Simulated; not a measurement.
**BeI2 (model structure) sheet: optical absorption**

A sheet has no bulk dielectric constant, so the results for BeI2 (model structure) are given per area. The cell was made here by substitution or stacking, whether or not such a phase is known.

Method: DFT, PBE, plane-wave PAW, default files, scalar-relativistic, independent-particle optical response without local fields.

Report form: the programs' logs are mostly left out.

### 1. The structure

The cell holds 3 atoms: 2 I and 1 Be. Its edges and angles: a = 3.740 Å, b = 3.740 Å, c = 30.015 Å, α = 90.0°, β = 90.0°, γ = 120.0°. All Mg replaced by Be in a single layer of MgI2. Vacuum lies along c. The height across the vacuum is the one that the program set for its solve, not the one typed.

### 2. Relaxation

The structure was built or cut out here, so it is relaxed before any spectrum is computed.

This step: DFT, PBE, plane-wave PAW, default files, scalar-relativistic, relaxation.

File input.yaml:

```yaml
crystal:
  lattice:
    - [3.73983294, 0.0, 0.0]
    - [-1.86991647, 3.23879033, 0.0]
    - [0.0, 0.0, 19.44]
  atoms:
    - { symbol: I, position: [0.0, 0.0, 0.57992526] }
    - { symbol: I, position: [0.66666667, 0.33333333, 0.42007474] }
    - { symbol: Be, position: [0.33333333, 0.66666667, 0.5] }
  periodic: [true, true, false]
kpoints:
  mp_grid: { grid: [8, 8, 1] }
scf:
  occupations: { method: fermi_dirac, width: 0.05 }
hamiltonian:
  xc: pbe
  pseudopotentials: { kind: paw }
output:
  forces: true
  stress: true
relax:
  f_tol: 0.02
  max_steps: 50
  cell: {}
```

Run with:

```bash
dft run input.yaml --threads 4 --pin off --max-ram 8192MiB --backend cpu --events-out ev --progress --plain --runs-dir out
```

Elapsed: 10 s, on 4 threads of Arm Neoverse V2, shared host; peak memory 0.64 GiB; 33 s of CPU time.

With the open boundary the program solves in a cell lengthened to 30.0 Å along the normal; volumes below are of that cell.

Relaxation path:

| step | energy less that of the first step (eV) | largest force component (eV/Å) | volume (Å³) |
| --- | --- | --- | --- |
| 1 | 0.0000 | 0.1822 | 363.56 |
| 2 | 0.1543 | 1.4041 | 386.51 |
| 3 | -0.0367 | 0.1383 | 374.35 |
| 4 | -0.0480 | 0.0390 | 380.99 |
| 5 | -0.0497 | 0.0013 | 384.93 |
| 6* | -0.0502 | 0.0013 | 384.93 |

Relaxation steps marked * repeat the geometry before them on a plane-wave basis chosen anew for their cell, so energy and pressure can jump there. Relaxation step 2 was tried and not accepted.

Forces are held to the 12 operations that the run works with; a distortion that breaks them can't arise in this run.

| cell as run | before | after | change |
| --- | --- | --- | --- |
| a (Å) | 3.740 | 3.848 | +2.9 % |
| b (Å) | 3.740 | 3.848 | +2.9 % |

The atoms that moved most (Å, along periodic axes as changes of fractional coordinates times the final cell, across vacuum about the mean position):

| atom | dx | dy | dz | length |
| --- | --- | --- | --- | --- |
| I1 | 0.000 | 0.000 | -0.040 | 0.040 |
| I2 | 0.000 | 0.000 | 0.040 | 0.040 |

Final coordinates:

```xyz
3
Lattice="3.8482 0.0000 0.0000 -1.9241 3.3326 0.0000 0.0000 0.0000 30.0150" Properties=species:S:1:pos:R:3
I     0.0000    0.0000   11.2333
I     1.9241    1.1109    8.2067
Be    0.0000    2.2217    9.7200
```

The relaxation ends with a largest force component of 0.0013 eV/Å.

### 3. Ground state and bands

The self-consistent density comes first; it also tells whether there is a gap, which decides the occupations and the need for a Drude term.

This step: DFT, PBE, plane-wave PAW, default files, scalar-relativistic, ground state.

The cell differs from the one that the last finished run ended in (c 30.015 → 18.030 Å).

File input.yaml:

```yaml
crystal:
  lattice:
    - [3.8481750581, 0.0, 0.0]
    - [-1.924087529, 3.3326173585, 0.0]
    - [0.0, 0.0, 18.03]
  atoms:
    - { symbol: I, position: [0.0, 0.0, 0.5839331764] }
    - { symbol: I, position: [0.6666666667, 0.3333333333, 0.4160668236] }
    - { symbol: Be, position: [0.3333333333, 0.6666666667, 0.5] }
kpoints:
  mp_grid: { grid: [8, 8, 1] }
  band_path:
    path:
      - [0.0, 0.0, 0.0]
      - [0.5, 0.0, 0.0]
      - [0.33333333, 0.33333333, 0.0]
      - [0.0, 0.0, 0.0]
    npoints: 20
scf:
  occupations: { method: fermi_dirac, width: 0.05 }
  n_extra_bands: 7
hamiltonian:
  xc: pbe
  pseudopotentials: { kind: paw }
output:
  forces: true
  stress: true
  populations: true
  write_bands: true
  write_density: true
  write_potential: true
  elf: true
  volumetric_format: npy
```

The job ended after 3.5 s (4 threads; peak memory 0.53 GiB; 11 s of CPU time).

This step gave:

```
free energy                  : -15119.4581 eV
Fermi energy                 : -0.09658 eV
gap by band count            : 2.509 eV
electrons                    : 36
symmetry operations          : 12
gap on the k-mesh            : 2.509 eV
gap on the path              : 2.509 eV
least direct gap on the path : 2.987 eV
```

There is a gap, 2.51 eV on the path, so no carriers' term is needed.

The electronic bands at the labelled points (eV, zero at the Fermi level; v1 is the highest filled band, c1 the lowest empty one):

| point | v4 | v3 | v2 | v1 | c1 | c2 | c3 | c4 |
| --- | --- | --- | --- | --- | --- | --- | --- | --- |
| Γ | -1.50 | -1.50 | -1.48 | -1.48 | 2.65 | 2.79 | 3.42 | 3.42 |
| halfway | -3.14 | -2.68 | -2.13 | -1.42 | 2.09 | 3.74 | 4.29 | 4.30 |
| M | -3.41 | -3.28 | -2.19 | -1.75 | 1.24 | 3.35 | 4.39 | 4.42 |
| halfway | -4.17 | -3.59 | -2.36 | -2.10 | 2.00 | 4.11 | 4.33 | 4.76 |
| K | -4.86 | -4.29 | -2.30 | -2.30 | 2.28 | 4.41 | 4.41 | 5.13 |
| halfway | -3.90 | -2.53 | -2.36 | -1.82 | 2.65 | 3.57 | 4.49 | 4.50 |
| Γ | -1.50 | -1.50 | -1.48 | -1.48 | 2.65 | 2.79 | 3.42 | 3.42 |

Electrostatic potential energy in the ca plane at fractional y = 0.000, with atoms of I within 0.2 Å of it. With pseudopotentials it is smooth inside the atoms' cores, unlike the true potential.

Ten even steps from '0' (-14 eV) to '9' (4 eV), each cell a mean:
```
99999999999999999999987117702899999999999999
99999999999999999888888400016899999999999999
99999999999999998767788754468999999999999999
99999999999999997545677788889999999999999999
99999999999999997434667788999999999999999999
99999999999999998656777777789999999999999999
99999999999999999878888631137999999999999999
99999999999999999999987302204899999999999999
99999999999999999999997129912899999999999999
```
Atoms in or near the plane, at fractional coordinates: I at (0.58, 0.00).

Valence density in the ca plane at fractional y = 0.000, with atoms of I within 0.2 Å of it. It is the smooth field of the valence electrons, not physical close to the nuclei.

Ten steps, logarithmic in the rise over the least value, from '0' (0 e/Å³) to '9' (15 e/Å³), each cell a mean:
```
00000000000000000000001369963100000000000000
00000000000000000011011245532100000000000000
00000000000000001122111123221000000000000000
00000000000000001222211111100000000000000000
00000000000000001233211111000000000000000000
00000000000000001222211112110000000000000000
00000000000000000111111233321000000000000000
00000000000000000000001357742100000000000000
00000000000000000000001379963100000000000000
```
Atoms in or near the plane, at fractional coordinates: I at (0.58, 0.00).

### 4. Spectrum

The spectrum is a sum over vertical transitions between filled and empty bands at the fixed density, so many empty bands are needed.

This step: DFT, PBE, plane-wave PAW, default files, scalar-relativistic, independent-particle optical response without local fields.

input.yaml, the sections that differ from step 3:

```yaml
kpoints:
  mp_grid: { grid: [8, 8, 1] }
scf:
  occupations: { method: fixed }
output:
  optics:
    e_range: [0, 20]
    de: 0.05
    sigma: 0.1
    nscf_kmesh: { grid: [15, 15, 1] }
    bands: { spectra_wanted_up_to: 20 }
# crystal, hamiltonian: as in step 3
```

The job ended after 33 s (4 threads; peak memory 1.4 GiB).

Numbers from this step:

| Property | Result |
| --- | --- |
| static polarisability along x | 3.026 Å |
| onset (0.5 % absorbance, or the direct gap if higher) | 3.151 eV |
| strongest absorbance peak | 5.235 eV |
| peak absorbance | 25.80 % |
| least direct gap on the mesh | 2.997 eV |
| bands summed | 91 |
| spectra valid up to | 25.90 eV |
| program's estimate of the k-sum error in Im epsilon | 0.05 % |
| electrons in the f-sum | 25.99 |

The absorbance of the free sheet, E ∥ x or y has structure finer than the step of the table below, so its rows give means over 0.5 eV, whole bins alone (the curve runs from 0 to 20 eV). Peaks (eV: height): 4.80: 24.6, 5.25: 25.7, 6.55: 21.0, 9.00: 13.2, 10.50: 9.41.

Table of absorbance of the free sheet, E ∥ x or y by photon energy; means over each step:

| photon energy (eV) | absorbance of the free sheet, E ∥ x or y (%) |
| --- | --- |
| 2.5 | 0 |
| 3.0 | 0.225 |
| 3.5 | 1.52 |
| 4.0 | 3.31 |
| 4.5 | 14.6 |
| 5.0 | 21.8 |
| 5.5 | 20.7 |
| 6.0 | 17.3 |
| 6.5 | 18.9 |
| 7.0 | 12.1 |
| 7.5 | 10.2 |
| 8.0 | 7.81 |
| 8.5 | 8.88 |
| 9.0 | 11.2 |
| 9.5 | 7.55 |
| 10.0 | 6.60 |
| 10.5 | 8.36 |
| 11.0 | 7.32 |
| 11.5 | 5.76 |
| 12.0 | 5.23 |
| 12.5 | 5.33 |
| 13.0 | 4.02 |
| 13.5 | 3.65 |
| 14.0 | 3.38 |
| 14.5 | 3.24 |
| 15.0 | 2.95 |
| 15.5 | 2.83 |
| 16.0 | 2.53 |
| 16.5 | 2.39 |
| 17.0 | 2.48 |
| 17.5 | 2.25 |
| 18.0 | 2.07 |
| 18.5 | 1.62 |
| 19.0 | 1.49 |
| 19.5 | 1.55 |

The Im polarisability per area, E ∥ x or y has structure finer than the step of the table below, so its rows give means over 0.5 eV, whole bins alone (the curve runs from 0 to 20 eV). Peaks (eV: height): 4.75: 11.1, 5.25: 10.7, 6.55: 6.50.

Im polarisability per area, E ∥ x or y against photon energy; means over each step:

photon energy (eV), Im polarisability per area, E ∥ x or y (Å) and a bar:
```
      2.5        0.0 
      3.0        0.1 
      3.5        0.7 ##
      4.0        1.3 ####
      4.5        6.3 #####################
      5.0        9.0 ##############################
      5.5        7.6 #########################
      6.0        5.6 ##################
      6.5        5.7 ###################
      7.0        3.2 ##########
      7.5        2.4 ########
      8.0        1.7 ######
      8.5        1.8 ######
      9.0        2.2 #######
      9.5        1.4 #####
     10.0        1.1 ####
     10.5        1.4 #####
     11.0        1.1 ####
     11.5        0.8 ###
     12.0        0.7 ##
     12.5        0.7 ##
     13.0        0.5 ##
     13.5        0.4 #
     14.0        0.4 #
     14.5        0.4 #
     15.0        0.3 #
     15.5        0.3 #
     16.0        0.3 #
     16.5        0.2 #
     17.0        0.2 #
     17.5        0.2 #
     18.0        0.2 #
     18.5        0.1 
     19.0        0.1 
     19.5        0.1
```

The Re polarisability per area, E ∥ x or y by photon energy:

| photon energy (eV) | Re polarisability per area, E ∥ x or y (Å) |
| --- | --- |
| 0.0 | 3.03 |
| 0.5 | 3.05 |
| 1.0 | 3.13 |
| 1.5 | 3.27 |
| 2.0 | 3.49 |
| 2.5 | 3.86 |
| 3.0 | 4.60 |
| 3.5 | 5.46 |
| 4.0 | 6.93 |
| 4.5 | 10.0 |
| 5.0 | 2.94 |
| 5.5 | -0.902 |
| 6.0 | -0.912 |
| 6.5 | -1.24 |
| 7.0 | -2.86 |
| 7.5 | -1.81 |
| 8.0 | -1.52 |
| 8.5 | -1.05 |
| 9.0 | -1.35 |
| 9.5 | -1.56 |
| 10.0 | -1.25 |
| 10.5 | -1.00 |
| 11.0 | -1.39 |
| 11.5 | -1.26 |
| 12.0 | -1.03 |
| 12.5 | -1.18 |
| 13.0 | -0.962 |
| 13.5 | -0.862 |
| 14.0 | -0.823 |
| 14.5 | -0.765 |
| 15.0 | -0.672 |
| 15.5 | -0.687 |
| 16.0 | -0.631 |
| 16.5 | -0.566 |
| 17.0 | -0.529 |
| 17.5 | -0.549 |
| 18.0 | -0.492 |
| 18.5 | -0.477 |
| 19.0 | -0.442 |
| 19.5 | -0.399 |
| 20.0 | -0.386 |

### 5. Static response with local fields

Perturbation theory gives the static response with local fields and the functional's kernel, and it needs no empty bands.

This step: DFT, PBE, plane-wave PAW, default files, scalar-relativistic, static field response by perturbation theory with local fields.

input.yaml, the sections that differ from step 4:

```yaml
crystal:
  lattice:
    - [3.8481750581, 0.0, 0.0]
    - [-1.924087529, 3.3326173585, 0.0]
    - [0.0, 0.0, 18.03]
  atoms:
    - { symbol: I, position: [0.0, 0.0, 0.5839331764] }
    - { symbol: I, position: [0.6666666667, 0.3333333333, 0.4160668236] }
    - { symbol: Be, position: [0.3333333333, 0.6666666667, 0.5] }
  periodic: [true, true, false]
dielectric: {}
# kpoints, scf, hamiltonian: as in step 4
# output: removed
```

It took 48 s on 4 threads; peak memory 1.4 GiB.

Numbers from this step:

| Property | Result |
| --- | --- |
| static polarisability along x | 2.715 Å |

Polarisability per area with local fields (Å):

```
2.72 0.00 0.00
0.00 2.72 0.00
0.00 0.00 0.42
```

Diagonal elements. Born, by row:

| atom | Z*xx (e) | Z*yy (e) | Z*zz (e) |
| --- | --- | --- | --- |
| I1 | -1.477 | -1.477 | -0.164 |
| I2 | -1.477 | -1.477 | -0.164 |
| Be3 | 2.955 | 2.955 | 0.328 |

The principal values of the polarisability per area with local fields are 0.42, 2.72 and 2.72 Å.

### 6. Outcome

```
gap on the path                                                   : 2.51 eV
least direct gap on the path                                      : 2.99 eV
static polarisability along x                                     : 3.03 Å
onset (0.5 % absorbance, or the direct gap if higher)             : 3.15 eV
strongest absorbance peak                                         : 5.23 eV
peak absorbance                                                   : 25.8 %
static polarisability along x (static response with local fields) : 2.72 Å
```

In words: At this level (PBE, independent particles) the BeI2 sheet has a static in-plane polarisability of 3.03 Å (2.72 Å with local fields) and absorbs 0.0 % of green light at normal incidence. The gap is indirect (2.51 eV), so absorption without phonons can begin only at the direct gap of 2.99 eV. In the base run the highest peak of the absorbance is 25.8 % of normally incident light, at 5.23 eV (E ∥ x, up to 20 eV). With local fields and the functional's kernel the static response is 2.72 against 3.03 for independent particles (-10 %). In the base spectrum excitons and phonon-assisted transitions are missing, and so are local fields; PBE gaps are as a rule too small, which pulls the onset down and the polarisability up. In the base run ε includes the program's bounded estimate of what the bands above those summed add. Spin-orbit coupling is left out although heavy atoms are present. In the base run the cell is 18.0 Å high, and the in-plane polarisability is (ε − 1) times that height over 4π; a run in another cell uses its own height.

[Logs are printed without paths, hosts, clocks, repeated set-up lines and the standing remarks that a program may print on its own settings, such as how far it seeks lower states.]

[Hosts, paths, dates, database ids (printed as entryN), source tags and the programs' standing remarks are cut or masked in the printed files.]
